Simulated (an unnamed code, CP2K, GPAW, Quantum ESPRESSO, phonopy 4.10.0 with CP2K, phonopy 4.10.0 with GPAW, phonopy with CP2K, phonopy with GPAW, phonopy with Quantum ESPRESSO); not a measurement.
# MoS2 (P-3m1): frozen phonons in the unit cell, part 2 of 2

Aim: the zone-centre modes of MoS2 (P-3m1) from the forces on displaced atoms, in more than one program.

Quantum ESPRESSO 7.5; DFT LDA, scalar-relativistic, plane waves, JTH PAW pseudopotentials (first level; the others are named where they enter).

So far, highest optical zone-centre mode (no LO-TO term) (cm⁻¹): step 5 (force constants by phonopy, Quantum ESPRESSO LDA (own cell)) 401.

### 8. Force constants by phonopy, GPAW LDA (own cell)

Level of this step: DFT LDA, scalar-relativistic, plane waves, GPAW PAW setups (phonopy 4.10.0 with GPAW).

phonons.py

```python
import numpy as np
import phonopy

ph = phonopy.load('phonopy_disp.yaml', produce_fc=False, is_nac=False)
f = np.load('forces.npy')
ph.forces = f - f.mean(axis=1, keepdims=True)
ph.produce_force_constants()
ph.symmetrize_force_constants()
ph.run_qpoints([[0, 0, 0]])
print('THz', np.round(ph.qpoints.frequencies[0], 3))
ph.set_irreps([0, 0, 0], degeneracy_tolerance=0.05)
ph.show_irreps()
```

Started as:

```
$ python phonons.py
```

The log of the run:

```text
THz [-0.     0.     0.     6.587  6.587  8.149  8.149 11.484 11.953]

-------------------------------
  Irreducible representations
-------------------------------
q-point: [0. 0. 0.]
Point group: -3m
Point group at q-point: -3m

Original rotation matrices:

     1         2         3         4         5         6
 --------  --------  --------  --------  --------  --------
  1  0  0  -1  0  0   0 -1  0   0  1  0  -1  1  0   1 -1  0
  0  1  0   0 -1  0   1 -1  0  -1  1  0  -1  0  0   1  0  0
  0  0  1   0  0 -1   0  0  1   0  0 -1   0  0  1   0  0 -1

     7         8         9        10        11        12
 --------  --------  --------  --------  --------  --------
  0  1  0   0 -1  0   1 -1  0  -1  1  0  -1  0  0   1  0  0
  1  0  0  -1  0  0   0 -1  0   0  1  0  -1  1  0   1 -1  0
  0  0 -1   0  0  1   0  0 -1   0  0  1   0  0 -1   0  0  1

Transformation matrix:

 1.000  0.000  0.000
 0.000  1.000  0.000
 0.000  0.000  1.000

Rotation matrices after transformation matrix:

     E         i        C3        S6        C3        S6
 --------  --------  --------  --------  --------  --------
  1  0  0  -1  0  0   0 -1  0   0  1  0  -1  1  0   1 -1  0
  0  1  0   0 -1  0   1 -1  0  -1  1  0  -1  0  0   1  0  0
  0  0  1   0  0 -1   0  0  1   0  0 -1   0  0  1   0  0 -1

    C2'       sgd       C2'       sgd       C2'       sgd
 --------  --------  --------  --------  --------  --------
  0  1  0   0 -1  0   1 -1  0  -1  1  0  -1  0  0   1  0  0
  1  0  0  -1  0  0   0 -1  0   0  1  0  -1  1  0   1 -1  0
  0  0 -1   0  0  1   0  0 -1   0  0  1   0  0 -1   0  0  1

Character table:

  1 (  -0.000): Not found. Try adjusting tolerance value in IRREPS.
    ( 3,   0.0) ( 3, 180.0) ( 0,   0.0) ( 0,   0.0) ( 0,   0.0) ( 0,   0.0)
    ( 1, 180.0) ( 1,   0.0) ( 1, 180.0) ( 1,   0.0) ( 1, 180.0) ( 1,   0.0)

  4 (   6.587): Eu
    ( 2,   0.0) ( 2, 180.0) ( 1, 180.0) ( 1,   0.0) ( 1, 180.0) ( 1,   0.0)
    ( 0,   0.0) ( 0,   0.0) ( 0,   0.0) ( 0,   0.0) ( 0,   0.0) ( 0,   0.0)

  6 (   8.149): Eg
    ( 2,   0.0) ( 2,   0.0) ( 1, 180.0) ( 1, 180.0) ( 1, 180.0) ( 1, 180.0)
    ( 0,   0.0) ( 0,   0.0) ( 0,   0.0) ( 0,   0.0) ( 0,   0.0) ( 0,   0.0)

  8 (  11.484): A1g
    ( 1,   0.0) ( 1,   0.0) ( 1,   0.0) ( 1,   0.0) ( 1,   0.0) ( 1,   0.0)
    ( 1,   0.0) ( 1,   0.0) ( 1,   0.0) ( 1,   0.0) ( 1,   0.0) ( 1,   0.0)

  9 (  11.953): A2u
    ( 1,   0.0) ( 1, 180.0) ( 1,   0.0) ( 1, 180.0) ( 1,   0.0) ( 1, 180.0)
    ( 1, 180.0) ( 1,   0.0) ( 1, 180.0) ( 1,   0.0) ( 1, 180.0) ( 1,   0.0)
```

Worked out from the results:

```yaml
highest_optical_zone_centre_mode_no_lo_to_term: 398.7 cm⁻¹
lowest_optical_zone_centre_mode: 219.7 cm⁻¹
```

No LO-TO term; unit eigenvectors of the mass-weighted matrix. The modes at Γ (shares of kinetic energy by element, %):

```
mode  frequency (cm⁻¹)  Mo %  S %
   1               0.0    60   40
   2               0.0    60   40
   3               0.0    60   40
   4             219.7    40   60
   5             219.7    40   60
   6             271.8     0  100
   7             271.8     0  100
   8             383.1     0  100
   9             398.7    40   60
```

The highest optical mode goes from 401.4 cm⁻¹ in the first level to 398.7 cm⁻¹, in a cell 0.4 % smaller.

### 9. Side by side: Quantum ESPRESSO LDA JTH PAW 40 (own cell) and GPAW LDA 600 (own cell)

Modes are matched by rank at each shared wavevector, so modes of unlike symmetry can be paired where their order differs.

Numbers from this step:

| Item | Value |
| --- | --- |
| root-mean-square difference | 3.23 cm⁻¹ |
| largest difference | 5.22 cm⁻¹ |

Mode numbers are those of the first run; the acoustic modes at Γ are left out. Frequencies side by side, by row:

```
q (reciprocal lattice)  mode  Quantum ESPRESSO LDA JTH PAW 40 (own cell) (cm⁻¹)  GPAW LDA 600 (own cell) (cm⁻¹)
                 0 0 0     4                                              224.9                           219.7
                 0 0 0     5                                              224.9                           219.7
                 0 0 0     6                                              272.6                           271.8
                 0 0 0     7                                              272.6                           271.8
                 0 0 0     8                                              383.2                           383.1
                 0 0 0     9                                              401.4                           398.7
```

The largest difference on the solved modes is 5.2 cm⁻¹, 1.3 % of the first level's highest frequency, between 225 and 220 cm⁻¹ as paired by rank.

### 10. Relaxing the atoms, GPAW LDA dzp

The cell is kept, and the atoms are brought to rest at this level, so that the force constants belong to its own geometry. Atomic orbitals (dzp) on a grid make a smaller and less complete basis than plane waves.

This step: DFT LDA, scalar-relativistic, numerical atomic orbitals (dzp), GPAW PAW setups (GPAW 26.7.0).

relax.py

```python
import os
import numpy as np
from ase.io import read, write
from gpaw import GPAW, FermiDirac
from ase.constraints import FixSymmetry
from ase.optimize import BFGS

def calculator(label):
    return GPAW(mode='lcao', basis='dzp', h=0.14, xc='LDA', kpts={'size': (15, 15, 8), 'gamma': True},
                occupations=FermiDirac(0.1), convergence={'density': 1e-7}, maxiter=200, txt=label + '.txt')

atoms = read('POSCAR')
atoms.set_constraint(FixSymmetry(atoms, symprec=1e-3))
atoms.calc = calculator('relax')
opt = BFGS(atoms, trajectory='relax.traj')
if not opt.run(fmax=0.002, steps=80):
    raise RuntimeError('relaxation not converged')
print('cell', atoms.cell.cellpar().round(4), 'volume per atom', round(atoms.get_volume() / len(atoms), 4))
```

POSCAR

```
Mo S 
 1.0000000000000000
     3.1445305023238443    0.0000000000000000    0.0000000000000000
    -1.5722652761619218    2.7232432835537344    0.0000000000000000
     0.0000000000000000    0.0000000000000000    5.7685870999999995
 Mo  S  
   1   2
Direct
  0.0000000000000000  0.0000000000000000  0.5000000000000000
  0.3333333333333334  0.6666666666666667  0.2286800000000000
  0.6666666666666665  0.3333333333333334  0.7713199999999999
```

Started as:

```
$ mpirun -n 4 gpaw python relax.py
```

The log of the run:

```text

```

The run was cut off at its time limit.

The time allotted to this level ran out, so this level gives no phonons.

### 11. Atoms to rest in the given cell, CP2K GFN1-xTB

The cell is kept, and the atoms are brought to rest at this level, so that the force constants belong to its own geometry. Extended tight binding keeps a minimal basis and fitted matrix elements, to save cost against DFT; its parameters were fitted to molecules.

This step: GFN1-xTB tight binding, periodic (CP2K 2026.2).

relax.py

```python
import os
import numpy as np
from ase.io import read, write
from ase.calculators.cp2k import CP2K
from ase.constraints import FixSymmetry
from ase.optimize import BFGS

INP = '''&FORCE_EVAL
 &DFT
  &QS
   METHOD xTB
   EPS_DEFAULT 1E-12
   &XTB
    GFN_TYPE 1
    DO_EWALD T
    CHECK_ATOMIC_CHARGES F
   &END
  &END
  &POISSON
   &EWALD
    EWALD_TYPE SPME
    ALPHA 1.0
    GMAX 75
   &END
  &END
  &KPOINTS
   SCHEME MONKHORST-PACK 15 15 8
   GAMMA_CENTERED T
  &END
  &SCF
   EPS_SCF 1E-6
   SCF_GUESS ATOMIC
   ADDED_MOS 8
   &DIAGONALIZATION
   &END
   &MIXING
    METHOD BROYDEN_MIXING
    ALPHA 0.2
    NBUFFER 10
   &END
   &SMEAR
    METHOD FERMI_DIRAC
    ELECTRONIC_TEMPERATURE 1160
   &END
  &END
 &END
&END'''

def calculator(label):
    return CP2K(command='mpirun -n 4 cp2k.psmp -s', label=label, xc=None, basis_set=None, basis_set_file=None, potential_file=None,
                pseudo_potential=None, cutoff=None, max_scf=200, poisson_solver=None, stress_tensor=False, print_level='MEDIUM', inp=INP)

atoms = read('POSCAR')
atoms.set_constraint(FixSymmetry(atoms, symprec=1e-3))
atoms.calc = calculator('relax')
opt = BFGS(atoms, trajectory='relax.traj')
if not opt.run(fmax=0.002, steps=80):
    raise RuntimeError('relaxation not converged')
print('cell', atoms.cell.cellpar().round(4), 'volume per atom', round(atoms.get_volume() / len(atoms), 4))
```

POSCAR is that of step 10.

Started as:

```
$ python relax.py
```

The log of the run:

```text
[clock times left out]
Step          Energy          fmax
BFGS:    0     -261.348392        1.211342
BFGS:    1     -261.386820        1.011353
BFGS:    2     -261.485557        0.161363
BFGS:    3     -261.488700        0.029610
BFGS:    4     -261.488728        0.001271
cell [  3.1445   3.1445   5.7686  90.      90.     120.    ] volume per atom 16.4661
```

Relaxation path:

```
step  energy less that of the first step (eV)  largest force (eV/Å)
   1                                   0.0000                1.2113
   2                                  -0.0384                1.0114
   3                                  -0.1372                0.1614
   4                                  -0.1403                0.0296
   5                                  -0.1403                0.0013
```

The atoms that moved most (Å):

```
atom     dx     dy      dz  length
  S3  0.000  0.000   0.125   0.125
  S2  0.000  0.000  -0.125   0.125
```

Final coordinates:

```
CELL_PARAMETERS angstrom
3.14453 0.00000 0.00000
-1.57227 2.72324 0.00000
0.00000 0.00000 5.76859
ATOMIC_POSITIONS crystal
Mo 0.00000 0.00000 0.50000
S 0.33333 0.66667 0.20698
S 0.66667 0.33333 0.79302
```

Worked out from the results:

| Quantity | Value |
| --- | --- |
| volume per atom | 16.47 Å³ |

The free energy falls by 46.8 meV an atom, and the optimiser's largest gradient ends at 0.001 eV/Å.

### 12. Forces on displaced atoms, CP2K GFN1-xTB

forces.py

```python
import os
import numpy as np
from ase.io import read, write
from ase.calculators.cp2k import CP2K
from glob import glob

INP = '''&FORCE_EVAL
 &DFT
  &QS
   METHOD xTB
   EPS_DEFAULT 1E-12
   &XTB
    GFN_TYPE 1
    DO_EWALD T
    CHECK_ATOMIC_CHARGES F
   &END
  &END
  &POISSON
   &EWALD
    EWALD_TYPE SPME
    ALPHA 1.0
    GMAX 75
   &END
  &END
  &KPOINTS
   SCHEME MONKHORST-PACK 15 15 8
   GAMMA_CENTERED T
  &END
  &SCF
   EPS_SCF 1E-6
   SCF_GUESS ATOMIC
   ADDED_MOS 8
   &DIAGONALIZATION
   &END
   &MIXING
    METHOD BROYDEN_MIXING
    ALPHA 0.2
    NBUFFER 10
   &END
   &SMEAR
    METHOD FERMI_DIRAC
    ELECTRONIC_TEMPERATURE 1160
   &END
  &END
 &END
&END'''

def calculator(label):
    return CP2K(command='mpirun -n 4 cp2k.psmp -s', label=label, xc=None, basis_set=None, basis_set_file=None, potential_file=None,
                pseudo_potential=None, cutoff=None, max_scf=200, poisson_solver=None, stress_tensor=False, print_level='MEDIUM', inp=INP)

forces = []
for name in sorted(glob('POSCAR-*')):
    atoms = read(name, format='vasp')
    atoms.calc = calculator(name.replace('POSCAR', 'disp'))
    forces.append(atoms.get_forces())
    print(name, 'energy', round(atoms.get_potential_energy(), 6), 'eV  largest force', round(float(abs(forces[-1]).max()), 5), 'eV/A', flush=True)
    atoms.calc.close()
np.save('forces.npy', np.array(forces))
```

Changes to POSCAR since step 11:

```diff
@@ -9,3 +9,3 @@
   0.0000000000000000  0.0000000000000000  0.5000000000000000
-  0.3333333333333334  0.6666666666666667  0.2286800000000000
-  0.6666666666666665  0.3333333333333334  0.7713199999999999
+  0.3333333333333334  0.6666666666666667  0.2069825000000000
+  0.6666666666666665  0.3333333333333334  0.7930175000000000
```

displace.py

```python
import phonopy
from phonopy.interface.calculator import read_crystal_structure, write_supercells_with_displacements

cell, info = read_crystal_structure('POSCAR', interface_mode='vasp')
ph = phonopy.Phonopy(cell, supercell_matrix=[1, 1, 1], primitive_matrix='P')
ph.generate_displacements(distance=0.03)
write_supercells_with_displacements('vasp', ph.supercell, ph.supercells_with_displacements)
ph.save('phonopy_disp.yaml')
print(len(ph.supercells_with_displacements), 'displaced supercells of', len(ph.supercell), 'atoms')
```

Started as:

```
$ python displace.py
$ python forces.py
```

The log of the run:

```text
POSCAR-001 energy -261.482281 eV  largest force 0.45203 eV/A
POSCAR-002 energy -261.485477 eV  largest force 0.23801 eV/A
POSCAR-003 energy -261.485849 eV  largest force 0.21416 eV/A
```

The largest force components lie between 0.21 and 0.45 eV/Å.

### 13. From forces to phonons, CP2K GFN1-xTB

phonons.py is that of step 8.

Started as:

```
$ python phonons.py
```

The log of the run:

```text
THz [-0.    -0.     0.     5.347  5.347  6.263  6.263  7.583 10.446]

-------------------------------
  Irreducible representations
-------------------------------
q-point: [0. 0. 0.]
Point group: -3m
Point group at q-point: -3m

Original rotation matrices:

     1         2         3         4         5         6
 --------  --------  --------  --------  --------  --------
  1  0  0  -1  0  0   0 -1  0   0  1  0  -1  1  0   1 -1  0
  0  1  0   0 -1  0   1 -1  0  -1  1  0  -1  0  0   1  0  0
  0  0  1   0  0 -1   0  0  1   0  0 -1   0  0  1   0  0 -1

     7         8         9        10        11        12
 --------  --------  --------  --------  --------  --------
[...]
Transformation matrix:

 1.000  0.000  0.000
 0.000  1.000  0.000
 0.000  0.000  1.000

Rotation matrices after transformation matrix:

     E         i        C3        S6        C3        S6
 --------  --------  --------  --------  --------  --------
[...]
C2'       sgd       C2'       sgd       C2'       sgd
 --------  --------  --------  --------  --------  --------
[...]
1  0  0  -1  0  0   0 -1  0   0  1  0  -1  1  0   1 -1  0
  0  0 -1   0  0  1   0  0 -1   0  0  1   0  0 -1   0  0  1

Character table:

  1 (  -0.000): Not found. Try adjusting tolerance value in IRREPS.
    ( 3,   0.0) ( 3, 180.0) ( 0,   0.0) ( 0,   0.0) ( 0,   0.0) ( 0,   0.0)
    ( 1, 180.0) ( 1,   0.0) ( 1, 180.0) ( 1,   0.0) ( 1, 180.0) ( 1,   0.0)

  4 (   5.347): Eg
    ( 2,   0.0) ( 2,   0.0) ( 1, 180.0) ( 1, 180.0) ( 1, 180.0) ( 1, 180.0)
[...]
6 (   6.263): Eu
[...]
8 (   7.583): A1g
[...]
9 (  10.446): A2u
    ( 1,   0.0) ( 1, 180.0) ( 1,   0.0) ( 1, 180.0) ( 1,   0.0) ( 1, 180.0)
    ( 1, 180.0) ( 1,   0.0) ( 1, 180.0) ( 1,   0.0) ( 1, 180.0) ( 1,   0.0)
```

Worked out from the results:

```yaml
highest_optical_zone_centre_mode_no_lo_to_term: 348.4 cm⁻¹
lowest_optical_zone_centre_mode: 178.4 cm⁻¹
```

No LO-TO term; unit eigenvectors of the mass-weighted matrix. Modes at Γ, with each element's share of the kinetic energy:

```
mode  frequency (cm⁻¹)  Mo %  S %
   1               0.0    60   40
   2               0.0    60   40
   3               0.0    60   40
   4             178.4     0  100
   5             178.4     0  100
   6             208.9    40   60
   7             208.9    40   60
   8             252.9     0  100
   9             348.4    40   60
```

Displacements in mode 5 (178.4 cm⁻¹), the largest set to 1:
```
Mo1  0.00  0.00  0.00
S2  -0.02  1.00  0.00
S3   0.02 -1.00  0.00
```

Displacements in mode 9 (348.4 cm⁻¹), the largest set to 1:
```
Mo1  0.00  0.00  0.67
S2   0.00  0.00 -1.00
S3   0.00  0.00 -1.00
```

The highest optical mode goes from 401 cm⁻¹ in the first level to 348 cm⁻¹ in the same cell, which was relaxed with LDA and not with GFN1-xTB.

### 14. The two compared: Quantum ESPRESSO LDA JTH PAW 40 (own cell) and CP2K GFN1-xTB

Modes are paired by rank here, not by symmetry.

Worked out from the results:

* root-mean-square difference: 73.28 cm⁻¹
* largest difference: 130.3 cm⁻¹

Mode numbers are those of the first run; the acoustic modes at Γ are left out. Frequencies side by side, by row:

```
q (reciprocal lattice)  mode  Quantum ESPRESSO LDA JTH PAW 40 (own cell) (cm⁻¹)  CP2K GFN1-xTB (cm⁻¹)
                 0 0 0     4                                              224.9                 178.4
                 0 0 0     5                                              224.9                 178.4
                 0 0 0     6                                              272.6                 208.9
                 0 0 0     7                                              272.6                 208.9
                 0 0 0     8                                              383.2                 252.9
                 0 0 0     9                                              401.4                 348.4
```

The largest difference on the solved modes is 130.3 cm⁻¹, 32 % of the first level's highest frequency, between 383 and 253 cm⁻¹ as paired by rank.

### 15. The ladder

Results are set side by side.

Optical modes at the zone centre, no LO-TO term. Levels:

```
                                     level  volume (Å³/atom)  highest (cm⁻¹)  median (cm⁻¹)  lowest optical (cm⁻¹)  imaginary modes
Quantum ESPRESSO LDA JTH PAW 40 (own cell)             16.47           401.4          272.6                  224.9                0
                   GPAW LDA 600 (own cell)              16.4           398.7          271.8                  219.7                0
                             CP2K GFN1-xTB             16.47           348.4          208.9                  178.4                0
```

The highest mode spans 348.4 to 401.4 cm⁻¹ over the rows.

### 16. What came out

```json
{"space group after relaxation": "P-3m1", "highest and lowest optical mode, Quantum ESPRESSO LDA JTH PAW 40 (own cell)": "401 and 225 cm⁻¹", "highest and lowest optical mode, GPAW LDA 600 (own cell)": "399 and 220 cm⁻¹", "highest and lowest optical mode, CP2K GFN1-xTB": "348 and 178 cm⁻¹", "highest optical zone-centre mode (no LO-TO term) (first level)": "401.4 cm⁻¹"}
```

With Quantum ESPRESSO LDA the optical modes of MoS2 at the zone centre run from 225 to 401 cm⁻¹, so it is stable at Γ. In the first level's cell, CP2K GFN1-xTB misses Quantum ESPRESSO LDA JTH PAW 40 by 18 % of its highest frequency (root mean square). Each in its own relaxed cell, GPAW LDA 600 misses Quantum ESPRESSO LDA JTH PAW 40 by 0.80 % of its highest frequency (root mean square). GPAW LDA 600 (own cell) and CP2K GFN1-xTB stand 18 % apart by the same measure. Where modes are paired by rank, a crossing of modes can hide larger changes than these shares show. The relaxed volume lies over 12 % from the listed cell, so the listed entry may be faulty or another phase. No phonons were obtained from GPAW LDA dzp. No row of the table has an imaginary mode at the zone centre; other wavevectors were not solved. Fitted and semiempirical models are trusted only near the systems that they were fitted to. These are harmonic frequencies at zero temperature: anharmonic shifts and linewidths and thermal expansion are left out. In a metal the frequencies hang on the k mesh and the smearing, most of all near Kohn anomalies. The unnamed code's run uses PAW files made for PBE under another functional. The structure comes from a database and need not be the phase that is stable at ambient conditions. The electrons are smeared by 0.0999611 and 0.1 eV in the forces, which acts like an electron temperature; in a metal or semimetal, modes can move by several per cent with it and with the k mesh.

[Host names and launcher messages were left out of these logs when they were recorded.]

[Logs are printed without paths, hosts, clocks, repeated set-up lines and the standing remarks that a program may print on its own settings, such as how far it seeks lower states.]

[Hosts, paths, dates, database ids (printed as entryN), source tags and the programs' standing remarks are cut or masked in the printed files.]
